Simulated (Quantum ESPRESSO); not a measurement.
# BAs (F-43m): thermal conductivity from displaced supercells, part 2 of 5

Wanted: κ(T) of BAs with its sensitivity to mesh, solver and scattering.

What experiment has found for this phase:
- thermal conductivity 1160 W/m/K near room temperature (given in “Boron isotope effect on the thermal conductivity of boron arsenide single crystals”, 2019, arxiv:1910.02152)
- thermal conductivity 1000 W/m/K near room temperature (given in “Thermal expansion coefficient and lattice anharmonicity of cubic boron arsenide”, 2019, arxiv:1903.01668)

Quantum ESPRESSO 7.5; DFT LDA, scalar-relativistic, plane waves, GBRV ultrasoft pseudopotentials.

So far. Step 2 (A first coarse run): The start is under -2.5 GPa at this level and looks like an insulator or semiconductor on this mesh.

**3. Relaxation**

Phonons are second derivatives about a minimum, so cell and atoms are relaxed first, inside the symmetry of the start.

relax.in

```
 &control
    calculation='vc-relax',
    prefix='x',
    outdir='./tmp',
    pseudo_dir='./pseudo',
    tprnfor=.true.,
    tstress=.true.,
    forc_conv_thr=2.0d-05,
    etot_conv_thr=1.0d-07,
    nstep=40,
 /
 &system
    ibrav=0,
    nat=2,
    ntyp=2,
    ecutwfc=40.0,
    ecutrho=240.0,
    occupations='fixed',
    nbnd=6,
 /
 &electrons
    conv_thr=1.0d-11,
    mixing_beta=0.7,
    electron_maxstep=100,
 /
 &ions
 /
 &cell
    press_conv_thr=0.1,
 /
ATOMIC_SPECIES
 B      10.8100  B.upf
 As     74.9216  As.upf
CELL_PARAMETERS angstrom
     0.000000000    2.388500000    2.388500000
     2.388500000    0.000000000    2.388500000
     2.388500000    2.388500000    0.000000000
ATOMIC_POSITIONS crystal
 B      0.000000000   0.000000000   0.000000000
 As     0.250000000   0.250000000   0.250000000
K_POINTS automatic
 10 10 10 0 0 0
```

Run with:

```console
$ OMP_NUM_THREADS=1 mpirun -n 8 pw.x -nk 8 -in relax.in > relax.out
```

The log of the run:

```text
[banner, memory and clock lines left out]
Program PWSCF v.7.5

     Message from routine setup:
     using ibrav=0 with symmetry is DISCOURAGED, use correct ibrav instead

     G-vector sticks info

     bravais-lattice index     =            0
     lattice parameter (alat)  =       6.3832  a.u.
     unit-cell volume          =     183.9087 (a.u.)^3
     number of atoms/cell      =            2
     number of atomic types    =            2
     number of electrons       =         8.00
     number of Kohn-Sham states=            6
     kinetic-energy cutoff     =      40.0000  Ry
     charge density cutoff     =     240.0000  Ry
     scf convergence threshold =      1.0E-11
     mixing beta               =       0.7000
     number of iterations used =            8  plain     mixing
     energy convergence thresh.=      1.0E-07
     force convergence thresh. =      2.0E-05
     press convergence thresh. =      1.0E-01
     Exchange-correlation= SLA  PZ   NOGX NOGC
                           (   1   1   0   0   0   0   0)
     nstep                     =           40

     celldm(1)=   6.383210  celldm(2)=   0.000000  celldm(3)=   0.000000
     celldm(4)=   0.000000  celldm(5)=   0.000000  celldm(6)=   0.000000

     crystal axes: (cart. coord. in units of alat)
               a(1) = (   0.000000   0.707107   0.707107 )
               a(2) = (   0.707107   0.000000   0.707107 )
               a(3) = (   0.707107   0.707107   0.000000 )

     reciprocal axes: (cart. coord. in units 2 pi/alat)
               b(1) = ( -0.707107  0.707107  0.707107 )
               b(2) = (  0.707107 -0.707107  0.707107 )
               b(3) = (  0.707107  0.707107 -0.707107 )

     PseudoPot. # 1 for B  read from file:
     ./pseudo/B.upf
     Pseudo is Ultrasoft + core correction, Zval =  3.0
     Using radial grid of  781 points,  4 beta functions with:
                l(1) =   0
                l(2) =   0
                l(3) =   1
                l(4) =   1
     Q(r) pseudized with  8 coefficients,  rinner =    1.100   1.100   1.100

     PseudoPot. # 2 for As read from file:
     ./pseudo/As.upf
     Pseudo is Ultrasoft + core correction, Zval =  5.0
     Using radial grid of  875 points,  6 beta functions with:
                l(1) =   0
                l(2) =   0
                l(3) =   1
                l(4) =   1
                l(5) =   2
                l(6) =   2
     Q(r) pseudized with  8 coefficients,  rinner =    1.300   1.300   1.300
                                                       1.300   1.300

     atomic species   valence    mass     pseudopotential
     B                 3.00    10.81000     B ( 1.00)
     As                5.00    74.92160     As( 1.00)

     24 Sym. Ops. (no inversion) found

   Cartesian axes

     site n.     atom                  positions (alat units)
         1        B      tau(   1) = (   0.0000000   0.0000000   0.0000000  )
         2        As     tau(   2) = (   0.3535534   0.3535534   0.3535534  )

     number of k points=    47
                       cart. coord. in units 2pi/alat
        k(    1) = (   0.0000000   0.0000000   0.0000000), wk =   0.0020000
        k(    2) = (   0.0707107   0.0707107  -0.0707107), wk =   0.0160000
        k(    3) = (   0.1414214   0.1414214  -0.1414214), wk =   0.0160000
        k(    4) = (   0.2121320   0.2121320  -0.2121320), wk =   0.0160000
        k(    5) = (   0.2828427   0.2828427  -0.2828427), wk =   0.0160000
        k(    6) = (  -0.3535534  -0.3535534   0.3535534), wk =   0.0080000
        k(    7) = (   0.1414214  -0.0000000   0.0000000), wk =   0.0120000
        k(    8) = (   0.2121320   0.0707107  -0.0707107), wk =   0.0480000
        k(    9) = (   0.2828427   0.1414214  -0.1414214), wk =   0.0480000
        k(   10) = (   0.3535534   0.2121320  -0.2121320), wk =   0.0480000
        k(   11) = (  -0.2828427  -0.4242641   0.4242641), wk =   0.0480000
        k(   12) = (  -0.2121320  -0.3535534   0.3535534), wk =   0.0480000
        k(   13) = (  -0.1414214  -0.2828427   0.2828427), wk =   0.0480000
        k(   14) = (  -0.0707107  -0.2121320   0.2121320), wk =   0.0480000
        k(   15) = (   0.0000000  -0.1414214   0.1414214), wk =   0.0240000
        k(   16) = (   0.2828427  -0.0000000   0.0000000), wk =   0.0120000
[...]
Dense  grid:    11575 G-vectors     FFT dimensions: (  32,  32,  32)

     Smooth grid:     6231 G-vectors     FFT dimensions: (  25,  25,  25)

     Initial potential from superposition of free atoms

     starting charge       7.9996, renormalised to       8.0000
     Starting wfcs are    8 randomized atomic wfcs

     per-process dynamical memory:    17.7 Mb

     Self-consistent Calculation

     iteration #  1     ecut=    40.00 Ry     beta= 0.70
     Davidson diagonalization with overlap
     ethr =  1.00E-02,  avg # of iterations =  2.6

     total energy              =     -46.14987181 Ry
     estimated scf accuracy    <       0.14463150 Ry

     iteration #  2     ecut=    40.00 Ry     beta= 0.70
     Davidson diagonalization with overlap
     ethr =  1.81E-03,  avg # of iterations =  2.1

     total energy              =     -46.18540137 Ry
     estimated scf accuracy    <       0.03642112 Ry

     iteration #  3     ecut=    40.00 Ry     beta= 0.70
     Davidson diagonalization with overlap
     ethr =  4.55E-04,  avg # of iterations =  1.7

     total energy              =     -46.19141084 Ry
     estimated scf accuracy    <       0.00049612 Ry

     iteration #  4     ecut=    40.00 Ry     beta= 0.70
     Davidson diagonalization with overlap
     ethr =  6.20E-06,  avg # of iterations =  6.0

     total energy              =     -46.19191275 Ry
     estimated scf accuracy    <       0.00034988 Ry

     iteration #  5     ecut=    40.00 Ry     beta= 0.70
     Davidson diagonalization with overlap
     ethr =  4.37E-06,  avg # of iterations =  2.0

     total energy              =     -46.19200094 Ry
     estimated scf accuracy    <       0.00000470 Ry

     iteration #  6     ecut=    40.00 Ry     beta= 0.70
     Davidson diagonalization with overlap
     ethr =  5.88E-08,  avg # of iterations =  4.8

     total energy              =     -46.19200617 Ry
     estimated scf accuracy    <       0.00000009 Ry

     iteration #  7     ecut=    40.00 Ry     beta= 0.70
     Davidson diagonalization with overlap
     ethr =  1.15E-09,  avg # of iterations =  5.7

     total energy              =     -46.19200640 Ry
     estimated scf accuracy    <       0.00000004 Ry

     iteration #  8     ecut=    40.00 Ry     beta= 0.70
     Davidson diagonalization with overlap
[...]
Using radial grid of  781 points,  4 beta functions with:
                l(1) =   0
                l(2) =   0
                l(3) =   1
                l(4) =   1
     Q(r) pseudized with  8 coefficients,  rinner =    1.100   1.100   1.100

     PseudoPot. # 2 for As read from file:
     ./pseudo/As.upf
     Pseudo is Ultrasoft + core correction, Zval =  5.0
     Using radial grid of  875 points,  6 beta functions with:
                l(1) =   0
                l(2) =   0
                l(3) =   1
                l(4) =   1
                l(5) =   2
                l(6) =   2
     Q(r) pseudized with  8 coefficients,  rinner =    1.300   1.300   1.300
                                                       1.300   1.300

     atomic species   valence    mass     pseudopotential
     B                 3.00    10.81000     B ( 1.00)
     As                5.00    74.92160     As( 1.00)

     24 Sym. Ops. (no inversion) found

   Cartesian axes

     site n.     atom                  positions (alat units)
         1        B      tau(   1) = (   0.0000000  -0.0000000  -0.0000000  )
         2        As     tau(   2) = (   0.3514132   0.3514132   0.3514132  )

     number of k points=    47
                       cart. coord. in units 2pi/alat
[...]
k(   40) = (   0.0000000  -0.2845653   0.4268479), wk =   0.0480000
        k(   41) = (  -0.1422826  -0.5691305   0.7114132), wk =   0.0480000
        k(   42) = (  -0.0711413  -0.4979892   0.6402719), wk =   0.0960000
        k(   43) = (   0.0000000  -0.4268479   0.5691305), wk =   0.0480000
        k(   44) = (  -0.7114132   0.1422826   0.0000000), wk =   0.0240000
        k(   45) = (  -0.1422826  -0.4268479   0.7114132), wk =   0.0480000
        k(   46) = (  -0.0711413  -0.3557066   0.6402719), wk =   0.0480000
        k(   47) = (  -0.7114132   0.2845653   0.0000000), wk =   0.0240000

     Dense  grid:    11311 G-vectors     FFT dimensions: (  32,  32,  32)

     Smooth grid:     6183 G-vectors     FFT dimensions: (  25,  25,  25)

     Initial potential from superposition of free atoms

     starting charge       7.9996, renormalised to       8.0000
     Starting wfcs are    8 randomized atomic wfcs

     per-process dynamical memory:    24.1 Mb

     Self-consistent Calculation

[...]
total energy              =     -46.19228720 Ry
[...]
iteration # 21     ecut=    40.00 Ry     beta= 0.70
     Davidson diagonalization with overlap
     ethr =  1.00E-13,  avg # of iterations =  1.7

     total energy              =     -46.19228720 Ry
     estimated scf accuracy    <          2.2E-12 Ry

     iteration # 22     ecut=    40.00 Ry     beta= 0.70
     Davidson diagonalization with overlap
     ethr =  1.00E-13,  avg # of iterations =  1.0

     total energy              =     -46.19228720 Ry
     estimated scf accuracy    <          2.2E-13 Ry

     iteration # 23     ecut=    40.00 Ry     beta= 0.70
     Davidson diagonalization with overlap
     ethr =  1.00E-13,  avg # of iterations =  1.0

     total energy              =     -46.19228720 Ry
     estimated scf accuracy    <          3.5E-13 Ry

     iteration # 24     ecut=    40.00 Ry     beta= 0.70
     Davidson diagonalization with overlap
     ethr =  1.00E-13,  avg # of iterations =  1.0

     total energy              =     -46.19228720 Ry
     estimated scf accuracy    <          7.1E-13 Ry

     iteration # 25     ecut=    40.00 Ry     beta= 0.70
     Davidson diagonalization with overlap
     ethr =  1.00E-13,  avg # of iterations =  1.0

     total energy              =     -46.19228720 Ry
     estimated scf accuracy    <          3.8E-13 Ry

     iteration # 26     ecut=    40.00 Ry     beta= 0.70
     Davidson diagonalization with overlap
     ethr =  1.00E-13,  avg # of iterations =  1.0

     total energy              =     -46.19228720 Ry
     estimated scf accuracy    <          6.4E-13 Ry

     iteration # 27     ecut=    40.00 Ry     beta= 0.70
     Davidson diagonalization with overlap
     ethr =  1.00E-13,  avg # of iterations =  1.0

     total energy              =     -46.19228720 Ry
     estimated scf accuracy    <          1.1E-13 Ry

     iteration # 28     ecut=    40.00 Ry     beta= 0.70
     Davidson diagonalization with overlap
     ethr =  1.00E-13,  avg # of iterations =  1.0

     End of self-consistent calculation

          k = 0.0000 0.0000 0.0000 (   749 PWs)   bands (ev):

[...]
k = 0.0000-0.1423 0.1423 (   769 PWs)   bands (ev):

[...]
k = 0.2846 0.0000-0.0000 (   785 PWs)   bands (ev):

[...]
k = 0.3557 0.0711-0.0711 (   780 PWs)   bands (ev):

[...]
k = 0.4268 0.1423-0.1423 (   775 PWs)   bands (ev):

[...]
k = 0.0000-0.2846 0.2846 (   770 PWs)   bands (ev):

[...]
k = 0.4268-0.0000 0.0000 (   781 PWs)   bands (ev):

[...]
k = 0.4980 0.0711-0.0711 (   774 PWs)   bands (ev):

[...]
k = 0.5691 0.0000-0.0000 (   773 PWs)   bands (ev):

[...]
k = 0.0000-0.5691 0.5691 (   764 PWs)   bands (ev):

[...]
k =-0.7114 0.0000 0.0000 (   774 PWs)   bands (ev):

[...]
k = 0.2846 0.1423-0.0000 (   774 PWs)   bands (ev):

[...]
k = 0.3557 0.2134-0.0711 (   776 PWs)   bands (ev):

[...]
k =-0.2134-0.3557 0.4980 (   768 PWs)   bands (ev):

[...]
k = 0.4268 0.1423-0.0000 (   772 PWs)   bands (ev):

[...]
k =-0.2134-0.4980 0.6403 (   771 PWs)   bands (ev):

[...]
k =-0.1423-0.4268 0.5691 (   765 PWs)   bands (ev):

[...]
k =-0.0711-0.3557 0.4980 (   768 PWs)   bands (ev):

[...]
k = 0.0000-0.2846 0.4268 (   776 PWs)   bands (ev):

[...]
k =-0.1423-0.5691 0.7114 (   767 PWs)   bands (ev):

[...]
k =-0.0711-0.4980 0.6403 (   763 PWs)   bands (ev):

[...]
k = 0.0000-0.4268 0.5691 (   765 PWs)   bands (ev):

    -2.8488   0.6511   2.4783   4.7322  11.7541  15.2748

          k =-0.7114 0.1423 0.0000 (   764 PWs)   bands (ev):

    -2.6735   0.2304   3.9285   3.9966  11.0057  11.0141

          k =-0.1423-0.4268 0.7114 (   762 PWs)   bands (ev):

    -3.1912   0.9919   3.0321   4.3602  13.0228  13.9155

          k =-0.0711-0.3557 0.6403 (   768 PWs)   bands (ev):

    -2.7796   0.6396   2.7910   4.0103  13.3230  14.3909

          k =-0.7114 0.2846 0.0000 (   760 PWs)   bands (ev):

    -2.5760   0.5286   3.1355   3.3836  13.1332  13.4682

     highest occupied, lowest unoccupied level (ev):     8.6149    9.7176

!    total energy              =     -46.19228720 Ry
     estimated scf accuracy    <          3.8E-14 Ry

     The total energy is the sum of the following terms:
     one-electron contribution =       6.79678845 Ry
     hartree contribution      =       1.23075318 Ry
     xc contribution           =     -34.16501231 Ry
     ewald contribution        =     -20.05481652 Ry

     convergence has been achieved in  28 iterations

     Forces acting on atoms (cartesian axes, Ry/au):

     atom    1 type  1   force =    -0.00000000    0.00000000   -0.00000000
     atom    2 type  2   force =     0.00000000    0.00000000    0.00000000

     Total force =     0.000000     Total SCF correction =     0.000000

     Computing stress (Cartesian axis) and pressure

          total   stress  (Ry/bohr**3)                   (kbar)     P=       -0.06
  -0.00000043   0.00000000  -0.00000000           -0.06        0.00       -0.00
   0.00000000  -0.00000043  -0.00000000            0.00       -0.06       -0.00
  -0.00000000   0.00000000  -0.00000043           -0.00        0.00       -0.06

     XML data file, charge density, pseudopotentials, collected wavefunctions
```

The job ended after 5.1 s (8 MPI ranks of Arm Neoverse V2, shared host; 37 s of CPU time).

Relaxation path:

| step | energy less that of the first step (eV) | largest force (eV/Å) | volume (Å³) |
| --- | --- | --- | --- |
| 1 | 0.0000 | 0.0000 | 27.25 |
| 2 | -0.0037 | 0.0000 | 26.89 |
| 3 | -0.0040 | 0.0000 | 26.76 |
| 4 | -0.0040 | 0.0000 | 26.76 |
| 5 | -0.0038 | 0.0000 | 26.76 |

| conventional cell, symmetrised | before | after | change |
| --- | --- | --- | --- |
| a (Å) | 4.777 | 4.748 | -0.6 % |
| b (Å) | 4.777 | 4.748 | -0.6 % |
| c (Å) | 4.777 | 4.748 | -0.6 % |
| volume (Å³/atom) | 13.63 | 13.38 | -1.8 % |

The relaxed structure:

```xyz
2
Lattice="0.0000 2.3740 2.3740 2.3740 0.0000 2.3740 2.3740 2.3740 0.0000" Properties=species:S:1:pos:R:3 pbc="T T T"
B     0.0000    0.0000    0.0000
As    1.1870    1.1870    1.1870
```

Numbers from this step:

```yaml
volume_per_atom: 13.38 Å³
pressure: -0.006000 GPa
gap_on_the_k_mesh: 1.103 eV
```

After the last step pw.x solved the final cell once more on a basis chosen for it, which moves the energy without moving the atoms.

[end of part 2 of 5]

[Logs are printed without paths, hosts, clocks, repeated set-up lines and the standing remarks that a program may print on its own settings, such as how far it seeks lower states.]

[Hosts, paths, dates, database ids (printed as entryN), source tags and the programs' standing remarks are cut or masked in the printed files.]

[A step with changed settings may run another functional than the one named; its input shows which.]

[Of the runs on displaced cells, only some may be shown.]
